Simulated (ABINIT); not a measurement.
# RbH (Fm-3m): a self-consistent loop beyond G0W0, cycle by cycle, part 2 of 3

Aim: iterate the self-energy on RbH (Fm-3m) and follow the gap from cycle to cycle.

ABINIT 10.8.3; LDA and many-body steps on it, plane waves. Known limits of the many-body steps: not at the basis limit; no spin-orbit coupling.

So far. Step 5 (evGW0, cycle 1): Against G0W0 in ABINIT (4×4×4 mesh, 55 bands, screening to 106.1 eV, Godby-Needs plasmon pole), the gap moves by +0.606 eV. This first cycle still uses the starting levels; it takes the full correction, at all points of the mesh, and its linearised value is 5.009 eV. Step 6 (evGW0, cycle 2): Against the cycle before, the gap moves by −0.211 eV.

The database entry behind the starting cell differs from later determinations by our own check (0.1 to 0.3 % short, probably kX units), so it need not match the best structure at ambient conditions.

### Step 7. evGW0, cycle 3

Level of this step: evGW0 on LDA, plane waves, norm-conserving pseudopotentials (ABINIT).

Contents of run.abi:

```
acell 3*1.0 Angstrom
rprim 
  0.000000000000 3.018500000000 3.018500000000
  3.018500000000 0.000000000000 3.018500000000
  3.018500000000 3.018500000000 0.000000000000
ntypat 2
znucl 37 1
natom 2
typat 1 2
xred 
  0.000000000000 0.000000000000 0.000000000000
  0.500000000000 0.500000000000 0.500000000000
pp_dirpath "pseudos"
pseudos "Rb.upf, H.upf"
ecut 31
ngkpt 4 4 4
nshiftk 1
shiftk 0 0 0
kptopt 1
chksymbreak 0
istwfk *1
occopt 1
irdwfk 1
optdriver 4
nband 55
gwcalctyp 10
ecutsigx 31
symsigma 1
nkptgw 8
kptgw 
  0.0000000000 0.0000000000 0.0000000000
  0.2500000000 0.0000000000 0.0000000000
  0.5000000000 0.0000000000 0.0000000000
  0.2500000000 0.2500000000 0.0000000000
  0.5000000000 0.2500000000 0.0000000000
  -0.2500000000 0.2500000000 0.0000000000
  0.5000000000 0.5000000000 0.0000000000
  -0.2500000000 0.5000000000 0.2500000000
bdgw 
  1 11
  1 11
  1 11
  1 11
  1 11
  1 11
  1 11
  1 11
ecuteps 3.9
irdscr 1
ppmodel 1
irdqps 1
indata_prefix "in"
outdata_prefix "out"
tmpdata_prefix "tmp"
```

Started as:

```sh
$ OMP_NUM_THREADS=1 mpirun -n 4 abinit run.abi > log
```

The log of the run:

```text
.Version 10.8.3 of ABINIT. v10.8.2 released Aug 2026.

 Symmetries : space group Fm -3 m (#225); Bravais cF (face-center cubic)
[... echo of the input left out ...]
== DATASET  1 ==================================================================
-   mpi_nproc: 4, omp_nthreads: 1 (-1 if OMP is not activated)

--- !DatasetInfo
iteration_state: {dtset: 1, }
dimensions: {natom: 2, nkpt: 8, mband: 55, nsppol: 1, nspinor: 1, nspden: 1, mpw: 3119, }
cutoff_energies: {ecut:  31.0, pawecutdg:  -1.0, }
[...]
.  kptgw no:  6; Maximum DeltaE = (  -0.352   0.046) for band index:  1
.  kptgw no:  7; Maximum DeltaE = (  -5.147  -0.017) for band index:  1
.  kptgw no:  8; Maximum DeltaE = (  -6.656   0.004) for band index:  1

== END DATASET(S) ==============================================================
================================================================================

 -outvars: echo values of variables after computation  --------
           etotal      0.0000000000E+00
            nband          55
             nkpt           8
          spgroup         225
 [... the other variables as echoed above ...]

 Calculation completed.
```

It took 33 s on 4 MPI ranks of Arm Neoverse V1, shared host; peak memory 1.1 GiB; 2.2 min of CPU time.

This step gave:

```yaml
quasiparticle_gap_on_the_mesh: 5.418 eV
gap_of_the_density_functional_on_the_mesh: 2.536 eV
k_of_the_valence_top: 0.5, 0, 0
k_of_the_conduction_bottom: 0.5, 0, 0
least_direct_quasiparticle_gap_on_the_computed_points: 5.418 eV
```

Against the cycle before, the gap moves by +0.014 eV.

### Step 8. evGW0, cycle 4

run.abi is that of step 7.

The log of the run:

```text
.Version 10.8.3 of ABINIT. v10.8.2 released Aug 2026.

 Symmetries : space group Fm -3 m (#225); Bravais cF (face-center cubic)
[... echo of the input left out ...]
== DATASET  1 ==================================================================
-   mpi_nproc: 4, omp_nthreads: 1 (-1 if OMP is not activated)

--- !DatasetInfo
iteration_state: {dtset: 1, }
dimensions: {natom: 2, nkpt: 8, mband: 55, nsppol: 1, nspinor: 1, nspden: 1, mpw: 3119, }
cutoff_energies: {ecut:  31.0, pawecutdg:  -1.0, }
[...]
.  kptgw no:  3; Maximum DeltaE = (  -4.304   0.078) for band index:  1
[...]
.  kptgw no:  7; Maximum DeltaE = (  45.740  11.907) for band index:  1
.  kptgw no:  8; Maximum DeltaE = (   0.312   2.437) for band index:  1

== END DATASET(S) ==============================================================
================================================================================

 -outvars: echo values of variables after computation  --------
           etotal      0.0000000000E+00
            nband          55
             nkpt           8
          spgroup         225
 [... the other variables as echoed above ...]

 Calculation completed.
```

The job ended after 32 s (4 MPI ranks; peak memory 1.1 GiB; 2.2 min of CPU time).

Numbers from this step:

```yaml
quasiparticle_gap_on_the_mesh: 5.417 eV
gap_of_the_density_functional_on_the_mesh: 2.536 eV
k_of_the_valence_top: 0.5, 0, 0
k_of_the_conduction_bottom: 0.5, 0, 0
least_direct_quasiparticle_gap_on_the_computed_points: 5.417 eV
```

Against the cycle before, the gap moves by −0.001 eV.

### Step 9. Screening, 4×4×4 mesh, 55 bands, screening to 106.1 eV

This step: RPA screening on LDA, plane waves, norm-conserving pseudopotentials.

Contents of run.abi:

```
acell 3*1.0 Angstrom
rprim 
  0.000000000000 3.018500000000 3.018500000000
  3.018500000000 0.000000000000 3.018500000000
  3.018500000000 3.018500000000 0.000000000000
ntypat 2
znucl 37 1
natom 2
typat 1 2
xred 
  0.000000000000 0.000000000000 0.000000000000
  0.500000000000 0.500000000000 0.500000000000
pp_dirpath "pseudos"
pseudos "Rb.upf, H.upf"
ecut 31
ngkpt 4 4 4
nshiftk 1
shiftk 0 0 0
kptopt 1
chksymbreak 0
istwfk *1
occopt 1
irdwfk 1
optdriver 3
nband 55
ecuteps 3.9
inclvkb 2
awtr 1
symchi 1
gwcalctyp 10
mbpt_sciss 2.930 eV
nqptdm 1
qptdm 
  0 0 0
indata_prefix "in"
outdata_prefix "out"
tmpdata_prefix "tmp"
```

The log of the run:

```text
.Version 10.8.3 of ABINIT. v10.8.2 released Aug 2026.

 Symmetries : space group Fm -3 m (#225); Bravais cF (face-center cubic)
[... echo of the input left out ...]
== DATASET  1 ==================================================================
-   mpi_nproc: 4, omp_nthreads: 1 (-1 if OMP is not activated)

--- !DatasetInfo
iteration_state: {dtset: 1, }
dimensions: {natom: 2, nkpt: 8, mband: 55, nsppol: 1, nspinor: 1, nspden: 1, mpw: 3119, }
cutoff_energies: {ecut:  31.0, pawecutdg:  -1.0, }
electrons: {nelect:   1.00000000E+01, charge:   0.00000000E+00, occopt:   1.00000000E+00, tsmear:   1.00000000E-02, }

 SCREENING: Calculation of the susceptibility and dielectric matrices

 Based on a program developped by R.W. Godby, V. Olevano, G. Onida, and L. Reining.
 Incorporated in ABINIT by V. Olevano, G.-M. Rignanese, and M. Torrent.
.Using double precision arithmetic ; gwpc =  8

[... cell and pseudopotentials left out ...]
--------------------------------------------------------------------------------

 ==== K-mesh for the wavefunctions ====
 Number of points in the irreducible wedge :     8
[... list of points left out ...]
 Together with 48 symmetry operations and time-reversal symmetry
 yields    64 points in the full Brillouin Zone.

 ==== Q-mesh for the screening function ====
 Number of points in the irreducible wedge :     8
[... list of points left out ...]
 Together with 48 symmetry operations and time-reversal symmetry
 yields    64 points in the full Brillouin Zone.

 setmesh: FFT mesh size selected  =    27x   27x   27
          total number of points  =        19683

 vcoul_init : cutoff-mode = AUXILIARY_FUNCTION
 q-points for optical limit:   1
     1)      0.000010    0.000020    0.000030

 Dielectric matrix will be calculated only for some
 selected q points provided by the user through the input variables
 nqptdm and qptdm

- screening: taking advantage of time-reversal symmetry
- Maximum band index for partially occupied states nbvw = 5
- Remaining bands to be divided among processors   nbcw = 50
- Number of bands treated by each node ~12

 rdqps: reading QP wavefunctions of the previous step
        looking for file in_QPS
 file not found, 1st iteration initialized with KS eigenelements

 screening : performing a first self-consistency
 update of the energies in W by a scissor operator
 applying a scissor operator of [eV] :   2.930

 Number of electrons calculated from density =   10.0000; Expected =   10.0000
 average of density, n =  0.026940
 r_s =    2.0694
 omega_plasma =   15.8327 [eV]

 calculating chi0 at frequencies [eV] :
  1    0.000000E+00    0.000000E+00
  2    0.000000E+00    1.583272E+01

--------------------------------------------------------------------------------
  q-point number  1        q = ( 0.000000, 0.000000, 0.000000) [r.l.u.]
--------------------------------------------------------------------------------
[... chi0 elements left out ...]
 For q-point:  0.000010 0.000020 0.000030
  dielectric constant =   2.2873
  dielectric constant without local fields =   2.5338

  Average fulfillment of the sum rule on Im[epsilon] for q-point    1 :     83.95  [%]
[... wings left out ...]
== END DATASET(S) ==============================================================
================================================================================

 -outvars: echo values of variables after computation  --------
           etotal      0.0000000000E+00
            nband          55
             nkpt           8
          spgroup         225
 [... the other variables as echoed above ...]

 Calculation completed.
```

Wall time 2.8 s (4 MPI ranks); peak memory 0.14 GiB; 11 s of CPU time.

This step gave:

```
ε∞ with local fields, on this mesh, along the program's q direction : 2.287
the same without local fields                                       : 2.534
plasma frequency                                                    : 15.83 eV
plane waves in the screening matrix                                 : 137
```

This screening uses the functional's bands under a rigid shift, the mean opening of the cycle before.

### Step 10. Screening, 4×4×4 mesh, 55 bands, screening to 106.1 eV

This step: RPA screening on LDA from quasiparticle energies, plane waves, norm-conserving pseudopotentials.

run.abi, as its differences from that of step 9:

```diff
@@ -29,7 +29,13 @@
 symchi 1
+irdqps 1
 gwcalctyp 10
-mbpt_sciss 2.930 eV
-nqptdm 1
+nqptdm 7
 qptdm 
-  0 0 0
+  0.2500000000 0.0000000000 0.0000000000
+  0.5000000000 0.0000000000 0.0000000000
+  0.2500000000 0.2500000000 0.0000000000
+  0.5000000000 0.2500000000 0.0000000000
+  -0.2500000000 0.2500000000 0.0000000000
+  0.5000000000 0.5000000000 0.0000000000
+  -0.2500000000 0.5000000000 0.2500000000
 indata_prefix "in"
```

Contents of mrgscr.stdin:

```
2
merged
q0_SCR
out_SCR
1
```

Started as:

```sh
$ OMP_NUM_THREADS=1 mpirun -n 4 abinit run.abi > log; mrgscr < mrgscr.stdin
```

The log of the run:

```text
.Version 10.8.3 of ABINIT. v10.8.2 released Aug 2026.

 Symmetries : space group Fm -3 m (#225); Bravais cF (face-center cubic)
[... echo of the input left out ...]
== DATASET  1 ==================================================================
-   mpi_nproc: 4, omp_nthreads: 1 (-1 if OMP is not activated)

--- !DatasetInfo
iteration_state: {dtset: 1, }
dimensions: {natom: 2, nkpt: 8, mband: 55, nsppol: 1, nspinor: 1, nspden: 1, mpw: 3119, }
cutoff_energies: {ecut:  31.0, pawecutdg:  -1.0, }
[...]
q-point number  1        q = ( 0.250000, 0.000000, 0.000000) [r.l.u.]
--------------------------------------------------------------------------------
[... chi0 elements left out ...]
  Average fulfillment of the sum rule on Im[epsilon] for q-point    2 :    107.09  [%]

--------------------------------------------------------------------------------
  q-point number  2        q = ( 0.500000, 0.000000, 0.000000) [r.l.u.]
--------------------------------------------------------------------------------
[... chi0 elements left out ...]
  Average fulfillment of the sum rule on Im[epsilon] for q-point    3 :     97.11  [%]

 [... 5 further q-points ...]
```

Elapsed: 6.1 s, on 4 MPI ranks; peak memory 0.49 GiB; 24 s of CPU time.

Numbers from this step:

```
plasma frequency                    : 15.83 eV
plane waves in the screening matrix : 137
```

This screening reads the quasiparticle levels of the cycle before.

### Step 11. evGW, cycle 1

This step: evGW on LDA, plane waves, norm-conserving pseudopotentials.

run.abi, as its differences from that of step 10:

```diff
@@ -23,12 +23,10 @@
 irdwfk 1
-optdriver 3
+optdriver 4
 nband 55
-ecuteps 3.9
-inclvkb 2
-awtr 1
-symchi 1
-irdqps 1
 gwcalctyp 10
-nqptdm 7
-qptdm 
+ecutsigx 31
+symsigma 1
+nkptgw 8
+kptgw 
+  0.0000000000 0.0000000000 0.0000000000
   0.2500000000 0.0000000000 0.0000000000
@@ -40,2 +38,15 @@
   -0.2500000000 0.5000000000 0.2500000000
+bdgw 
+  1 11
+  1 11
+  1 11
+  1 11
+  1 11
+  1 11
+  1 11
+  1 11
+ecuteps 3.9
+irdscr 1
+ppmodel 1
+irdqps 1
 indata_prefix "in"
```

Started as:

```sh
$ OMP_NUM_THREADS=1 mpirun -n 4 abinit run.abi > log
```

The log of the run:

```text
.Version 10.8.3 of ABINIT. v10.8.2 released Aug 2026.

 Symmetries : space group Fm -3 m (#225); Bravais cF (face-center cubic)
[... echo of the input left out ...]
== DATASET  1 ==================================================================
-   mpi_nproc: 4, omp_nthreads: 1 (-1 if OMP is not activated)

--- !DatasetInfo
iteration_state: {dtset: 1, }
dimensions: {natom: 2, nkpt: 8, mband: 55, nsppol: 1, nspinor: 1, nspden: 1, mpw: 3119, }
cutoff_energies: {ecut:  31.0, pawecutdg:  -1.0, }
[...]
.  kptgw no:  3; Maximum DeltaE = (   1.438   0.127) for band index:  1
[...]
.  kptgw no:  7; Maximum DeltaE = (  -6.793  -0.016) for band index:  1
.  kptgw no:  8; Maximum DeltaE = (   1.468   0.064) for band index:  1

== END DATASET(S) ==============================================================
================================================================================

 -outvars: echo values of variables after computation  --------
           etotal      0.0000000000E+00
            nband          55
             nkpt           8
          spgroup         225
 [... the other variables as echoed above ...]

 Calculation completed.
```

Wall time 33 s (4 MPI ranks); peak memory 1.1 GiB.

This step gave:

| Property | Result |
| --- | --- |
| quasiparticle gap on the mesh | 6.101 eV |
| gap of the density functional on the mesh | 2.536 eV |
| k of the valence top | 0.5, 0, 0 |
| k of the conduction bottom | 0.5, 0, 0 |
| least direct quasiparticle gap on the computed points | 6.101 eV |

Against G0W0 in ABINIT (4×4×4 mesh, 55 bands, screening to 106.1 eV, Godby-Needs plasmon pole), the gap moves by +1.092 eV.

### Step 12. Screening, 4×4×4 mesh, 55 bands, screening to 106.1 eV

This step: RPA screening on LDA, plane waves, norm-conserving pseudopotentials.

Contents of run.abi:

```
acell 3*1.0 Angstrom
rprim 
  0.000000000000 3.018500000000 3.018500000000
  3.018500000000 0.000000000000 3.018500000000
  3.018500000000 3.018500000000 0.000000000000
ntypat 2
znucl 37 1
natom 2
typat 1 2
xred 
  0.000000000000 0.000000000000 0.000000000000
  0.500000000000 0.500000000000 0.500000000000
pp_dirpath "pseudos"
pseudos "Rb.upf, H.upf"
ecut 31
ngkpt 4 4 4
nshiftk 1
shiftk 0 0 0
kptopt 1
chksymbreak 0
istwfk *1
occopt 1
irdwfk 1
optdriver 3
nband 55
ecuteps 3.9
inclvkb 2
awtr 1
symchi 1
gwcalctyp 10
mbpt_sciss 3.677 eV
nqptdm 1
qptdm 
  0 0 0
indata_prefix "in"
outdata_prefix "out"
tmpdata_prefix "tmp"
```

The log of the run:

```text
.Version 10.8.3 of ABINIT. v10.8.2 released Aug 2026.

 Symmetries : space group Fm -3 m (#225); Bravais cF (face-center cubic)
[... echo of the input left out ...]
== DATASET  1 ==================================================================
-   mpi_nproc: 4, omp_nthreads: 1 (-1 if OMP is not activated)

--- !DatasetInfo
iteration_state: {dtset: 1, }
dimensions: {natom: 2, nkpt: 8, mband: 55, nsppol: 1, nspinor: 1, nspden: 1, mpw: 3119, }
cutoff_energies: {ecut:  31.0, pawecutdg:  -1.0, }
[...]
[... chi0 elements left out ...]
 For q-point:  0.000010 0.000020 0.000030
  dielectric constant =   2.1990
  dielectric constant without local fields =   2.4228

  Average fulfillment of the sum rule on Im[epsilon] for q-point    1 :     85.98  [%]
[... wings left out ...]
== END DATASET(S) ==============================================================
================================================================================

 -outvars: echo values of variables after computation  --------
           etotal      0.0000000000E+00
            nband          55
             nkpt           8
          spgroup         225
 [... the other variables as echoed above ...]

 Calculation completed.
```

Run time: 2.7 s. Hardware: 4 MPI ranks; peak memory 0.14 GiB.

This step gave:

```
ε∞ with local fields, on this mesh, along the program's q direction : 2.199
the same without local fields                                       : 2.423
plasma frequency                                                    : 15.83 eV
plane waves in the screening matrix                                 : 137
```

This screening uses the functional's bands under a rigid shift, the mean opening of the cycle before.

### Step 13. Screening, 4×4×4 mesh, 55 bands, screening to 106.1 eV

This step: RPA screening on LDA from quasiparticle energies, plane waves, norm-conserving pseudopotentials.

run.abi, as its differences from that of step 12:

```diff
@@ -29,7 +29,13 @@
 symchi 1
+irdqps 1
 gwcalctyp 10
-mbpt_sciss 3.677 eV
-nqptdm 1
+nqptdm 7
 qptdm 
-  0 0 0
+  0.2500000000 0.0000000000 0.0000000000
+  0.5000000000 0.0000000000 0.0000000000
+  0.2500000000 0.2500000000 0.0000000000
+  0.5000000000 0.2500000000 0.0000000000
+  -0.2500000000 0.2500000000 0.0000000000
+  0.5000000000 0.5000000000 0.0000000000
+  -0.2500000000 0.5000000000 0.2500000000
 indata_prefix "in"
```

mrgscr.stdin is that of step 10.

Started as:

```sh
$ OMP_NUM_THREADS=1 mpirun -n 4 abinit run.abi > log; mrgscr < mrgscr.stdin
```

The log of the run:

```text
.Version 10.8.3 of ABINIT. v10.8.2 released Aug 2026.

 Symmetries : space group Fm -3 m (#225); Bravais cF (face-center cubic)
[... echo of the input left out ...]
== DATASET  1 ==================================================================
-   mpi_nproc: 4, omp_nthreads: 1 (-1 if OMP is not activated)

--- !DatasetInfo
iteration_state: {dtset: 1, }
dimensions: {natom: 2, nkpt: 8, mband: 55, nsppol: 1, nspinor: 1, nspden: 1, mpw: 3119, }
cutoff_energies: {ecut:  31.0, pawecutdg:  -1.0, }
[...]
q-point number  1        q = ( 0.250000, 0.000000, 0.000000) [r.l.u.]
--------------------------------------------------------------------------------
[... chi0 elements left out ...]
  Average fulfillment of the sum rule on Im[epsilon] for q-point    2 :    111.16  [%]

--------------------------------------------------------------------------------
  q-point number  2        q = ( 0.500000, 0.000000, 0.000000) [r.l.u.]
--------------------------------------------------------------------------------
[... chi0 elements left out ...]
  Average fulfillment of the sum rule on Im[epsilon] for q-point    3 :    100.13  [%]

 [... 5 further q-points ...]
```

Run time: 6.1 s. Hardware: 4 MPI ranks; peak memory 0.49 GiB.

This step gave:

```yaml
plasma_frequency: 15.83 eV
plane_waves_in_the_screening_matrix: 137
```

This screening reads the quasiparticle levels of the cycle before.

### Step 14. evGW, cycle 2

This step: evGW on LDA, plane waves, norm-conserving pseudopotentials.

run.abi, as its differences from that of step 13:

```diff
@@ -23,12 +23,10 @@
 irdwfk 1
-optdriver 3
+optdriver 4
 nband 55
-ecuteps 3.9
-inclvkb 2
-awtr 1
-symchi 1
-irdqps 1
 gwcalctyp 10
-nqptdm 7
-qptdm 
+ecutsigx 31
+symsigma 1
+nkptgw 8
+kptgw 
+  0.0000000000 0.0000000000 0.0000000000
   0.2500000000 0.0000000000 0.0000000000
@@ -40,2 +38,15 @@
   -0.2500000000 0.5000000000 0.2500000000
+bdgw 
+  1 11
+  1 11
+  1 11
+  1 11
+  1 11
+  1 11
+  1 11
+  1 11
+ecuteps 3.9
+irdscr 1
+ppmodel 1
+irdqps 1
 indata_prefix "in"
```

Started as:

```sh
$ OMP_NUM_THREADS=1 mpirun -n 4 abinit run.abi > log
```

The log of the run:

```text
.Version 10.8.3 of ABINIT. v10.8.2 released Aug 2026.

 Symmetries : space group Fm -3 m (#225); Bravais cF (face-center cubic)
[... echo of the input left out ...]
== DATASET  1 ==================================================================
-   mpi_nproc: 4, omp_nthreads: 1 (-1 if OMP is not activated)

--- !DatasetInfo
iteration_state: {dtset: 1, }
dimensions: {natom: 2, nkpt: 8, mband: 55, nsppol: 1, nspinor: 1, nspden: 1, mpw: 3119, }
cutoff_energies: {ecut:  31.0, pawecutdg:  -1.0, }
[...]
.  kptgw no:  3; Maximum DeltaE = (  -2.331   0.002) for band index:  1
[...]
.  kptgw no:  7; Maximum DeltaE = (   1.985   0.115) for band index:  1
.  kptgw no:  8; Maximum DeltaE = (  -2.617   0.023) for band index:  1

== END DATASET(S) ==============================================================
================================================================================

 -outvars: echo values of variables after computation  --------
           etotal      0.0000000000E+00
            nband          55
             nkpt           8
          spgroup         225
 [... the other variables as echoed above ...]

 Calculation completed.
```

The job ended after 32 s (4 MPI ranks; peak memory 1.1 GiB; 2.2 min of CPU time).

This step gave:

```
quasiparticle gap on the mesh                         : 6.201 eV
gap of the density functional on the mesh             : 2.536 eV
k of the valence top                                  : 0.5, 0, 0
k of the conduction bottom                            : 0.5, 0, 0
least direct quasiparticle gap on the computed points : 6.201 eV
```

Against the cycle before, the gap moves by +0.100 eV.

[end of part 2 of 3]

[Paths, hosts, dates, memory and timing lines, banners, echoed tables and standing remarks are left out of the program output.]

[Logs are printed without paths, hosts, clocks, repeated set-up lines and the standing remarks that a program may print on its own settings, such as how far it seeks lower states.]

[Runs of the session that timed out or met a known fault of the program may be left out.]

[Hosts, paths, dates, database ids (printed as entryN), source tags and the programs' standing remarks are cut or masked in the printed files.]

[G0W0 gaps are taken among the corrected bands and points alone; a level outside them can change the order at an edge.]

[Where the unnamed code stands beside ABINIT at settings called matched, ABINIT's density can come from a denser mesh and the files from another edition; pairs whose starting gaps differed by over 0.03 eV were left out, so agreement reads better than it is.]
